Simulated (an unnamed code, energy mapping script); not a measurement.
## EuGe3Ir: J from the energies of magnetic orders

Aim: the exchange couplings of EuGe3Ir from the energies of a few collinear orders, and the ordering temperature that they give.

Main program and level: unnamed code; PBE with U = 6 eV on Eu f, ortho-atomic projectors; plane waves, U on orthogonalised atomic orbitals unless named otherwise, collinear spin, no spin–orbit coupling.

The experiments to compare with:

For EuIrGe3, tetragonal BaNiSn3-type (In-flux-grown single crystal), “Magnetic properties and complex magnetic phase diagram in non centrosymmetric EuRhGe3 and EuIrGe3 single crystals” (2015, arxiv:1503.00936) gives, by magnetic susceptibility at 0.1 T: ordering temperature (TN1, paramagnetic to amplitude-modulated AFM) 12.4 K [measured in 0.1 T; upper transition, into the incommensurate amplitude-modulated phase …].

Most raw output is cut from this account.

## 1. The structure

Symmetry: I4mm, No. 107, tetragonal system. The conventional cell has a = 4.472 Å, b = 4.472 Å, c = 10.135 Å, α = 90.00°, β = 90.00°, γ = 90.00°. Eu has 12 Ge at 3.28 to 3.42 Å and 5 Ir at 3.52 Å nearest. Nearest to Ge lie 2 Ir at 2.47 Å and 6 Ge at 2.77 to 3.16 Å and 4 Eu at 3.34 to 3.42 Å. Nearest to Ge lie 1 Ir at 2.40 Å and 4 Ge at 2.77 Å and 4 Eu at 3.28 Å. Ir has 5 Ge at 2.40 to 2.47 Å and 5 Eu at 3.52 Å nearest. Farther neighbours are not listed.

The cell comes from a database of computed structures, and need not be the one that the compound takes in experiment.

The U corrects the self-interaction that lets semilocal functionals spread d and f electrons too far. Its value here is typed, not computed.

## 2. Probe run

One run in the crystal's own cell, under PBE with U = 5.4 eV on Eu f, ortho-atomic projectors, shows which elements keep a moment. Transition or f elements with 0.3 μB or more enter the spin model; moments induced on other atoms do not.

Contents of input.yaml:

```yaml
crystal:
  lattice:
    - [-2.236154, 2.236154, 5.067373]
    - [2.236154, -2.236154, 5.067373]
    - [2.236154, 2.236154, -5.067373]
  atoms:
    - { symbol: Eu, position: [0.000351, 0.000351, 0.0], spin: 7.0 }
    - { symbol: Ge, position: [0.245076, 0.745076, 0.5] }
    - { symbol: Ge, position: [0.745076, 0.245076, 0.5] }
    - { symbol: Ge, position: [0.584381, 0.584381, 0.0] }
    - { symbol: Ir, position: [0.347716, 0.347716, 0.0] }
magnetization:
  spin_polarized: true
kpoints:
  mp_grid: { grid: [9, 9, 9] }
hamiltonian:
  xc: pbe
  hubbard:
    sites: [{ species: Eu, l: f, u_eff: 5.4 }]
    projectors: ortho-atomic
scf:
  occupations: { method: fermi_dirac, width: 0.1 }
output:
  eigenvalues: true
```

Command:

```bash
$ dft run input.yaml --threads 4 --pin off --max-ram 8192MiB --backend cpu --events-out ev --progress --plain --runs-dir out
```

Elapsed: 1.8 min, on 4 threads of Arm Neoverse N1, shared host; peak memory 1 GiB; 7 min of CPU time.

Spin moment in the sphere by atom:

| atom | spin moment in the sphere (μB) |
| --- | --- |
| Eu1 | 6.90 |
| Ge2 | -0.01 |
| Ge3 | -0.01 |
| Ge4 | -0.01 |
| Ir5 | -0.03 |

The run ends ferromagnetic; Eu carries the moments.

## 3. One set of occupation matrices for all orders

A corrected shell can settle in several orbital fillings. One parallel run, with an occupation width a fifth wider than the orders use, therefore is to supply the occupation matrices. All orders start from them.

Changes to input.yaml since step 2:

```diff
@@ -18,6 +18,6 @@
   hubbard:
-    sites: [{ species: Eu, l: f, u_eff: 5.4 }]
+    sites: [{ species: Eu, l: f, u_eff: 6.0 }]
     projectors: ortho-atomic
 scf:
-  occupations: { method: fermi_dirac, width: 0.1 }
+  occupations: { method: fermi_dirac, width: 0.12 }
 output:
```

Run time: 2 min. Hardware: 4 threads; peak memory 1 GiB; 7.5 min of CPU time.

This step gave:

```yaml
final_state: ferromagnetic
electrons_in_the_corrected_shells: 6.942 e
largest_moment: 6.909 μB
```

## 4. Parallel start in cell A (10 atoms)

The parallel order is the zero of energy for this cell and mesh.

Contents of input.yaml:

```yaml
crystal:
  lattice:
    - [2.236154, -2.236154, -5.067373]
    - [2.236154, -2.236154, 5.067373]
    - [-4.472308, -4.472308, 0.0]
  atoms:
    - { symbol: Eu, position: [0.499649, 0.500351, 0.5], spin: 7.0 }
    - { symbol: Eu, position: [0.999649, 0.000351, 0.0], spin: 7.0 }
    - { symbol: Ge, position: [0.504924, 0.995076, 0.25] }
    - { symbol: Ge, position: [0.004924, 0.495076, 0.75] }
    - { symbol: Ge, position: [0.004924, 0.495076, 0.25] }
    - { symbol: Ge, position: [0.504924, 0.995076, 0.75] }
    - { symbol: Ge, position: [0.915619, 0.084381, 0.5] }
    - { symbol: Ge, position: [0.415619, 0.584381, 0.0] }
    - { symbol: Ir, position: [0.152284, 0.847716, 0.5] }
    - { symbol: Ir, position: [0.652284, 0.347716, 0.0] }
magnetization:
  spin_polarized: true
kpoints:
  mp_grid: { grid: [6, 6, 5] }
hamiltonian:
  xc: pbe
  hubbard:
    sites:
      - { species: Eu, l: f, u_eff: 6.0 }
      - { site: 0, l: f, u_eff: 6.0, starting_ns: [{ spin: up, occupation_matrix: eu1_major }, { spin: down, occupation_matrix: eu1_minor }] }
      - { site: 1, l: f, u_eff: 6.0, starting_ns: [{ spin: up, occupation_matrix: eu1_major }, { spin: down, occupation_matrix: eu1_minor }] }
    projectors: ortho-atomic
    occupation_matrices:
      eu1_major:
        matrix:
          - [0.987, 0.0, 0.0, 0.0, 0.0, 0.0, 0.0]
          - [0.0, 0.992, 0.0, 0.0, 0.0, -0.003, 0.0]
          - [0.0, 0.0, 0.992, 0.0, 0.0, 0.0, 0.003]
          - [0.0, 0.0, 0.0, 0.992, 0.0, 0.0, 0.0]
          - [0.0, 0.0, 0.0, 0.0, 0.986, 0.0, 0.0]
          - [0.0, -0.003, 0.0, 0.0, 0.0, 0.991, 0.0]
          - [0.0, 0.0, 0.003, 0.0, 0.0, 0.0, 0.991]
      eu1_minor:
        matrix:
          - [0.002, 0.0, 0.0, 0.0, 0.0, 0.0, 0.0]
          - [0.0, 0.001, 0.0, 0.0, 0.0, 0.0, 0.0]
          - [0.0, 0.0, 0.001, 0.0, 0.0, 0.0, 0.0]
          - [0.0, 0.0, 0.0, 0.002, 0.0, 0.0, 0.0]
          - [0.0, 0.0, 0.0, 0.0, 0.002, 0.0, 0.0]
          - [0.0, 0.0, 0.0, 0.0, 0.0, 0.001, 0.0]
          - [0.0, 0.0, 0.0, 0.0, 0.0, 0.0, 0.001]
scf:
  occupations: { method: fermi_dirac, width: 0.1 }
output:
  eigenvalues: true
  write_density: true
  write_potential: true
  elf: true
  volumetric_format: npy
```

It took 2.6 min on 4 threads; peak memory 1.6 GiB; 10 min of CPU time.

Spin moment in the sphere by atom:

| atom | spin moment in the sphere (μB) |
| --- | --- |
| Eu1 | 6.91 |
| Eu2 | 6.91 |
| Ge3 | -0.01 |
| Ge4 | -0.01 |
| Ge5 | -0.01 |
| Ge6 | -0.01 |
| Ge7 | -0.01 |
| Ge8 | -0.01 |
| Ir9 | -0.03 |
| Ir10 | -0.03 |

The run ends ferromagnetic.

Spin density in the ab plane at fractional z = 0.500, with atoms of Eu and Ge and Ir within 0.2 Å of it.

Ten even steps from '_' (0 e/Å³) to '@' (15 e/Å³), each cell a mean:
```
__________________________________
__________________________________
__________________________________
__________________________________
__________________________________
__________________________________
________________..::..____________
______________..****::____________
______________==@@**..____________
______________::--..______________
__________________________________
__________________________________
__________________________________
__________________________________
__________________________________
__________________________________
__________________________________
```
Columns run along a (6.0 Å), rows up along b (6.0 Å). Atoms in or near the plane, at fractional coordinates: Eu at (0.50, 0.50), Ge at (0.92, 0.08), Ir at (0.15, 0.85).

ELF in the ab plane at fractional z = 0.500, with atoms of Eu and Ge and Ir within 0.2 Å of it. It is the smooth field of the valence electrons, not physical close to the nuclei.

Ten even steps from '_' (0.02) to '@' (0.77), each cell a mean:
```
++++##%%%%++--==--::::==++======++
==######%%++------::::--++++++**++
**%%++**%%==----::....::--++**++==
##%%%%%%++----::..______..::======
**####++----::....--==--....--====
====------::..--##@@@@##::..--====
==------::..--%%@@@@@@%%--..::====
==----::__::##@@==--@@%%--__::====
--::::..__++@@##__==@@##..__::----
::::..__..**@@%%##@@%%--__..::::::
----::....**@@@@@@%%==____..::::--
++++==....--++**++::____..::--==++
==++++--........______..::==++++++
--==++++--::..........::--++++--::
::++**++========--::::--++++--____
--++++============--::==++==..____
++++==++++======--::--==++==..__::
```
Columns run along a (6.0 Å), rows up along b (6.0 Å). Atoms in or near the plane, at fractional coordinates: Eu at (0.50, 0.50), Ge at (0.92, 0.08), Ir at (0.15, 0.85).

## 5. Compensated +− start in cell A (10 atoms)

This order reverses 4 of the 4 neighbours at 4.47 Å, 4 of the 8 neighbours at 5.97 Å and 0 of the 4 neighbours at 6.33 Å, counted for an average magnetic atom.

Changes to input.yaml since step 4:

```diff
@@ -7,3 +7,3 @@
     - { symbol: Eu, position: [0.499649, 0.500351, 0.5], spin: 7.0 }
-    - { symbol: Eu, position: [0.999649, 0.000351, 0.0], spin: 7.0 }
+    - { symbol: Eu, position: [0.999649, 0.000351, 0.0], spin: -7.0 }
     - { symbol: Ge, position: [0.504924, 0.995076, 0.25] }
@@ -26,3 +26,3 @@
       - { site: 0, l: f, u_eff: 6.0, starting_ns: [{ spin: up, occupation_matrix: eu1_major }, { spin: down, occupation_matrix: eu1_minor }] }
-      - { site: 1, l: f, u_eff: 6.0, starting_ns: [{ spin: up, occupation_matrix: eu1_major }, { spin: down, occupation_matrix: eu1_minor }] }
+      - { site: 1, l: f, u_eff: 6.0, starting_ns: [{ spin: up, occupation_matrix: eu1_minor }, { spin: down, occupation_matrix: eu1_major }] }
     projectors: ortho-atomic
```

The job ended after 2.8 min (4 threads; peak memory 1.7 GiB; 11 min of CPU time).

Spin moment in the sphere by atom:

| atom | spin moment in the sphere (μB) |
| --- | --- |
| Eu1 | 6.92 |
| Eu2 | -6.92 |
| Ge3 | 0.00 |
| Ge4 | 0.00 |
| Ge5 | 0.00 |
| Ge6 | 0.00 |
| Ge7 | 0.00 |
| Ge8 | 0.00 |
| Ir9 | -0.01 |
| Ir10 | 0.01 |

The run ends antiferromagnetic, 1.81 meV a magnetic atom below the parallel order of its cell (energies taken at zero occupation width, not the printed F).

Spin density in the ab plane at fractional z = 0.500, with atoms of Eu and Ge and Ir within 0.2 Å of it.

Ten even steps from '0' (0 e/Å³) to '9' (15 e/Å³), each cell a mean:
```
00000000000000000
00000000000000000
00000000000000000
00000000000000000
00000000000000000
00000000000000000
00000000121000000
00000001662000000
00000004961000000
00000002310000000
00000000000000000
00000000000000000
00000000000000000
00000000000000000
00000000000000000
00000000000000000
00000000000000000
```
Columns run along a (6.0 Å), rows up along b (6.0 Å). Atoms in or near the plane, at fractional coordinates: Eu at (0.50, 0.50), Ge at (0.92, 0.08), Ir at (0.15, 0.85).

ELF in the ab plane at fractional z = 0.500, with atoms of Eu and Ge and Ir within 0.2 Å of it. It is the smooth field of the valence electrons, not physical close to the nuclei.

Ten even steps from '_' (0.02) to '@' (0.77), each cell a mean:
```
++++##%%%%++--==--::::==++======++
==######%%++------::::--++++++**++
**%%++**%%==----::....::--++**++==
##%%%%%%++----::..______..::======
**####++----::....--==--....--====
====------::..--##@@@@##::..--====
==------::..--%%@@@@@@%%--..::====
==----::__::##@@==--@@%%--__::====
--::::..__++@@##__==@@##..__::----
::::..__..**@@%%##@@%%--__..::::::
----::....**@@@@@@%%==____..::::--
++++==....--++**++::____..::--==++
==++++--........______..::==++++++
--==++++--::..........::--++++--::
::++**++========--::::--++++--____
--++++============--::==++==..____
++++==++++======--::--==++==..__::
```
Columns run along a (6.0 Å), rows up along b (6.0 Å). Atoms in or near the plane, at fractional coordinates: Eu at (0.50, 0.50), Ge at (0.92, 0.08), Ir at (0.15, 0.85).

## 6. A changed input

The input is changed once more, to see how this run answers a poor choice.

Changes to input.yaml since step 5:

```diff
@@ -49,7 +49,5 @@
   occupations: { method: fermi_dirac, width: 0.1 }
+  max_iter: 100
 output:
   eigenvalues: true
-  write_density: true
-  write_potential: true
-  elf: true
-  volumetric_format: npy
+accuracy: 2.5
```

Wall time 0.03 s (4 threads); peak memory 0.024 GiB.

The program refused the input before any cycle.

The program's message: “Error: YAML parse error: error: line 53 column 1: unknown variant `2.5`, expected one of low, medium, high”

The change that led to it: accuracy = 2.5.

## 7. Run 3 (parallel; cell B, 10 atoms)

The parallel order again, as the reference for this cell.

This run holds the same structure in another cell (a 5.973 → 4.472 Å, b 5.973 → 4.472 Å, c 6.325 → 10.135 Å, γ 116.1 → 90.0°).

Contents of input.yaml:

```yaml
crystal:
  lattice:
    - [0.0, -4.472308, 0.0]
    - [-4.472308, 0.0, 0.0]
    - [0.0, 0.0, -10.134746]
  atoms:
    - { symbol: Eu, position: [0.5, 0.5, 0.499649], spin: 7.0 }
    - { symbol: Eu, position: [0.0, 0.0, 0.999649], spin: 7.0 }
    - { symbol: Ge, position: [0.5, 0.0, 0.254924] }
    - { symbol: Ge, position: [0.0, 0.5, 0.754924] }
    - { symbol: Ge, position: [0.0, 0.5, 0.254924] }
    - { symbol: Ge, position: [0.5, 0.0, 0.754924] }
    - { symbol: Ge, position: [0.5, 0.5, 0.915619] }
    - { symbol: Ge, position: [0.0, 0.0, 0.415619] }
    - { symbol: Ir, position: [0.5, 0.5, 0.152284] }
    - { symbol: Ir, position: [0.0, 0.0, 0.652284] }
magnetization:
  spin_polarized: true
kpoints:
  mp_grid: { grid: [7, 7, 3] }
hamiltonian:
  xc: pbe
  hubbard:
    sites:
      - { species: Eu, l: f, u_eff: 6.0 }
      - { site: 0, l: f, u_eff: 6.0, starting_ns: [{ spin: up, occupation_matrix: eu1_major }, { spin: down, occupation_matrix: eu1_minor }] }
      - { site: 1, l: f, u_eff: 6.0, starting_ns: [{ spin: up, occupation_matrix: eu1_major }, { spin: down, occupation_matrix: eu1_minor }] }
    projectors: ortho-atomic
    occupation_matrices:
      eu1_major:
        matrix:
          - [0.987, 0.0, 0.0, 0.0, 0.0, 0.0, 0.0]
          - [0.0, 0.992, 0.0, 0.0, 0.0, -0.003, 0.0]
          - [0.0, 0.0, 0.992, 0.0, 0.0, 0.0, 0.003]
          - [0.0, 0.0, 0.0, 0.992, 0.0, 0.0, 0.0]
          - [0.0, 0.0, 0.0, 0.0, 0.986, 0.0, 0.0]
          - [0.0, -0.003, 0.0, 0.0, 0.0, 0.991, 0.0]
          - [0.0, 0.0, 0.003, 0.0, 0.0, 0.0, 0.991]
      eu1_minor:
        matrix:
          - [0.002, 0.0, 0.0, 0.0, 0.0, 0.0, 0.0]
          - [0.0, 0.001, 0.0, 0.0, 0.0, 0.0, 0.0]
          - [0.0, 0.0, 0.001, 0.0, 0.0, 0.0, 0.0]
          - [0.0, 0.0, 0.0, 0.002, 0.0, 0.0, 0.0]
          - [0.0, 0.0, 0.0, 0.0, 0.002, 0.0, 0.0]
          - [0.0, 0.0, 0.0, 0.0, 0.0, 0.001, 0.0]
          - [0.0, 0.0, 0.0, 0.0, 0.0, 0.0, 0.001]
scf:
  occupations: { method: fermi_dirac, width: 0.1 }
output:
  eigenvalues: true
```

It took 80 s on 4 threads; peak memory 1.2 GiB; 5 min of CPU time.

The run ends ferromagnetic. For each magnetic atom its energy differs from the parallel run of the first cell by -0.21 meV, an error that one common reference would have brought in.

## 8. Run 4 (compensated +−; cell B, 10 atoms)

This order reverses 0 of the 4 neighbours at 4.47 Å, 8 of the 8 neighbours at 5.97 Å and 0 of the 4 neighbours at 6.33 Å, counted for an average magnetic atom.

Changes to input.yaml since step 7:

```diff
@@ -7,3 +7,3 @@
     - { symbol: Eu, position: [0.5, 0.5, 0.499649], spin: 7.0 }
-    - { symbol: Eu, position: [0.0, 0.0, 0.999649], spin: 7.0 }
+    - { symbol: Eu, position: [0.0, 0.0, 0.999649], spin: -7.0 }
     - { symbol: Ge, position: [0.5, 0.0, 0.254924] }
@@ -26,3 +26,3 @@
       - { site: 0, l: f, u_eff: 6.0, starting_ns: [{ spin: up, occupation_matrix: eu1_major }, { spin: down, occupation_matrix: eu1_minor }] }
-      - { site: 1, l: f, u_eff: 6.0, starting_ns: [{ spin: up, occupation_matrix: eu1_major }, { spin: down, occupation_matrix: eu1_minor }] }
+      - { site: 1, l: f, u_eff: 6.0, starting_ns: [{ spin: up, occupation_matrix: eu1_minor }, { spin: down, occupation_matrix: eu1_major }] }
     projectors: ortho-atomic
```

Wall time 44 s (4 threads); peak memory 1.1 GiB; 2.8 min of CPU time.

The run ends antiferromagnetic, 3.04 meV a magnetic atom below the parallel order of its cell (energies taken at zero occupation width, not the printed F).

## 9. Parallel start in cell C (10 atoms)

A new cell needs its own zero of energy.

This run holds the same structure in another cell (b 4.472 → 5.973 Å, c 10.135 → 8.700 Å, α 90.0 → 72.4°, β 90.0 → 75.1°, γ 90.0 → 68.0°).

Contents of input.yaml:

```yaml
crystal:
  lattice:
    - [4.472308, 0.0, 0.0]
    - [2.236154, -2.236154, -5.067373]
    - [2.236154, 6.708462, -5.067373]
  atoms:
    - { symbol: Eu, position: [0.000351, 0.9994735, 0.9998245], spin: 7.0 }
    - { symbol: Eu, position: [0.000351, 0.4994735, 0.4998245], spin: 7.0 }
    - { symbol: Ge, position: [0.745076, 0.632386, 0.877462] }
    - { symbol: Ge, position: [0.745076, 0.132386, 0.377462] }
    - { symbol: Ge, position: [0.245076, 0.382386, 0.127462] }
    - { symbol: Ge, position: [0.245076, 0.882386, 0.627462] }
    - { symbol: Ge, position: [0.584381, 0.1234285, 0.7078095] }
    - { symbol: Ge, position: [0.584381, 0.6234285, 0.2078095] }
    - { symbol: Ir, position: [0.347716, 0.478426, 0.826142] }
    - { symbol: Ir, position: [0.347716, 0.978426, 0.326142] }
magnetization:
  spin_polarized: true
kpoints:
  mp_grid: { grid: [7, 7, 7] }
hamiltonian:
  xc: pbe
  hubbard:
    sites:
      - { species: Eu, l: f, u_eff: 6.0 }
      - { site: 0, l: f, u_eff: 6.0, starting_ns: [{ spin: up, occupation_matrix: eu1_major }, { spin: down, occupation_matrix: eu1_minor }] }
      - { site: 1, l: f, u_eff: 6.0, starting_ns: [{ spin: up, occupation_matrix: eu1_major }, { spin: down, occupation_matrix: eu1_minor }] }
    projectors: ortho-atomic
    occupation_matrices:
      eu1_major:
        matrix:
          - [0.987, 0.0, 0.0, 0.0, 0.0, 0.0, 0.0]
          - [0.0, 0.992, 0.0, 0.0, 0.0, -0.003, 0.0]
          - [0.0, 0.0, 0.992, 0.0, 0.0, 0.0, 0.003]
          - [0.0, 0.0, 0.0, 0.992, 0.0, 0.0, 0.0]
          - [0.0, 0.0, 0.0, 0.0, 0.986, 0.0, 0.0]
          - [0.0, -0.003, 0.0, 0.0, 0.0, 0.991, 0.0]
          - [0.0, 0.0, 0.003, 0.0, 0.0, 0.0, 0.991]
      eu1_minor:
        matrix:
          - [0.002, 0.0, 0.0, 0.0, 0.0, 0.0, 0.0]
          - [0.0, 0.001, 0.0, 0.0, 0.0, 0.0, 0.0]
          - [0.0, 0.0, 0.001, 0.0, 0.0, 0.0, 0.0]
          - [0.0, 0.0, 0.0, 0.002, 0.0, 0.0, 0.0]
          - [0.0, 0.0, 0.0, 0.0, 0.002, 0.0, 0.0]
          - [0.0, 0.0, 0.0, 0.0, 0.0, 0.001, 0.0]
          - [0.0, 0.0, 0.0, 0.0, 0.0, 0.0, 0.001]
scf:
  occupations: { method: fermi_dirac, width: 0.1 }
output:
  eigenvalues: true
```

Run time: 7.4 min. Hardware: 4 threads; peak memory 3.3 GiB.

The run ends ferromagnetic. For each magnetic atom its energy differs from the parallel run of the first cell by -1.94 meV, an error that one common reference would have brought in.

## 10. Order 6: compensated +−, cell C of 10 atoms

This order reverses 2 of the 4 neighbours at 4.47 Å, 4 of the 8 neighbours at 5.97 Å and 4 of the 4 neighbours at 6.33 Å, counted for an average magnetic atom.

Changes to input.yaml since step 9:

```diff
@@ -7,3 +7,3 @@
     - { symbol: Eu, position: [0.000351, 0.9994735, 0.9998245], spin: 7.0 }
-    - { symbol: Eu, position: [0.000351, 0.4994735, 0.4998245], spin: 7.0 }
+    - { symbol: Eu, position: [0.000351, 0.4994735, 0.4998245], spin: -7.0 }
     - { symbol: Ge, position: [0.745076, 0.632386, 0.877462] }
@@ -26,3 +26,3 @@
       - { site: 0, l: f, u_eff: 6.0, starting_ns: [{ spin: up, occupation_matrix: eu1_major }, { spin: down, occupation_matrix: eu1_minor }] }
-      - { site: 1, l: f, u_eff: 6.0, starting_ns: [{ spin: up, occupation_matrix: eu1_major }, { spin: down, occupation_matrix: eu1_minor }] }
+      - { site: 1, l: f, u_eff: 6.0, starting_ns: [{ spin: up, occupation_matrix: eu1_minor }, { spin: down, occupation_matrix: eu1_major }] }
     projectors: ortho-atomic
```

Run time: 3.5 min. Hardware: 4 threads; peak memory 2.9 GiB.

The run ends antiferromagnetic, 2.94 meV a magnetic atom below the parallel order of its cell (energies taken at zero occupation width, not the printed F).

(Part 1 of 2 ends here.)

[Logs and program files are shortened in this print: banners, set-up blocks, solver, clock and traceback lines can be left out without a mark of their own.]

[Logs are printed without paths, hosts, clocks, repeated set-up lines and the standing remarks that a program may print on its own settings, such as how far it seeks lower states.]

[Hosts, paths, dates, database ids (printed as entryN), source tags and the programs' standing remarks are cut or masked in the printed files.]

[Where a cell is said to come from a database of computed structures, the database is the Materials Project.]
